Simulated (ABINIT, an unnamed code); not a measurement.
Two runs on CdWO4 (P2/c).

It takes space group P2/c (No. 13, monoclinic). The conventional cell has a = 5.040 Å, b = 5.870 Å, c = 5.084 Å, α = 90.00°, β = 91.48°, γ = 90.00°. Nearest to Cd lie 6 O at 2.20 to 2.43 Å. Nearest to W lie 6 O at 1.78 to 2.15 Å. Nearest to O lie 2 W at 1.92 to 2.15 Å and 1 Cd at 2.20 Å. O has 1 W at 1.78 Å and 2 Cd at 2.28 to 2.43 Å nearest. Farther neighbours and most contacts between anions are not listed.

```xyz
12
Lattice="5.0400 0.0000 0.0000 0.0000 5.8701 0.0000 -0.1310 0.0000 5.0824" Properties=species:S:1:pos:R:3 pbc="T T T"
Cd    2.4873    4.0932    1.2706
Cd    2.4218    1.7769    3.8118
W    -0.0327    1.0481    1.2706
W    -0.0982    4.8220    3.8118
O     0.8926    0.5606    4.8303
O     3.9510    0.5606    2.7933
O     4.0164    5.3095    0.2521
O     0.9581    5.3095    2.2891
O     1.1694    2.1737    1.9511
O     3.8051    2.1737    0.5901
O     3.7396    3.6964    3.1313
O     1.1039    3.6964    4.4923
```

The cell and positions come from the Crystallography Open Database and are kept as given unless a step says otherwise. Spin-orbit coupling is left out unless a run names it.

The first (ABINIT, G0W0 on LDA, norm-conserving files, 2×2×2 mesh, 197 bands, screening to 114.3 eV, Godby-Needs plasmon pole) moved the gap on the mesh from 3.00 eV to 4.83 eV.

Question: What gap does the second give (ABINIT, G0W0 on LDA, norm-conserving files, 2×2×2 mesh, 197 bands, screening to 114.3 eV, von der Linden-Horsch plasmon pole)?

4.88 eV, that is +0.05 eV from the first. These two treatments agree here; that need not hold for other pole counts or grids.

In the G0W0 run levels were corrected at 2 k points alone, so a gap called «on the mesh» is the least over those, and an edge elsewhere would be missed.

The 2×2×2 mesh is coarse for this cell, which bears on the long-range parts of exchange and screening.

Measured cost of this study's runs, whether or not they are used above (ABINIT, LDA, CdWO4, 12 atoms, cutoff 47 Ha), all on 16 MPI ranks of Intel Xeon 6975P-C (Granite Rapids), shared host:

| run | k-mesh | bands | screening cutoff | frequencies | runs | wall time |
| --- | --- | --- | --- | --- | --- | --- |
| SCF | 4×4×4 | – | – | – | 1 | 5.8 min |
| states at fixed density | 2×2×2 | 437 | – | – | 1 | 23 min |
| screening | 2×2×2 | 197 | 4.2 Ha | plasmon pole | 1 | 3.7 min |
| G0W0 self-energy | 2×2×2 | 197 | 4.2 Ha | plasmon pole | 2 | 18 to 20 s each |

Each time is that of one step. Some steps read the files of earlier runs, which need not all be listed here.

[Paths, hosts, dates, memory and timing lines, banners, echoed tables and standing remarks are left out of the program output.]

[Logs are printed without paths, hosts, clocks, repeated set-up lines and the standing remarks that a program may print on its own settings, such as how far it seeks lower states.]

[Runs of the session that timed out or met a known fault of the program may be left out.]

[Hosts, paths, dates, database ids (printed as entryN), source tags and the programs' standing remarks are cut or masked in the printed files.]

[G0W0 gaps are taken among the corrected bands and points alone; a level outside them can change the order at an edge.]

[Where the unnamed code stands beside ABINIT at settings called matched, ABINIT's density can come from a denser mesh and the files from another edition; pairs whose starting gaps differed by over 0.03 eV were left out, so agreement reads better than it is.]
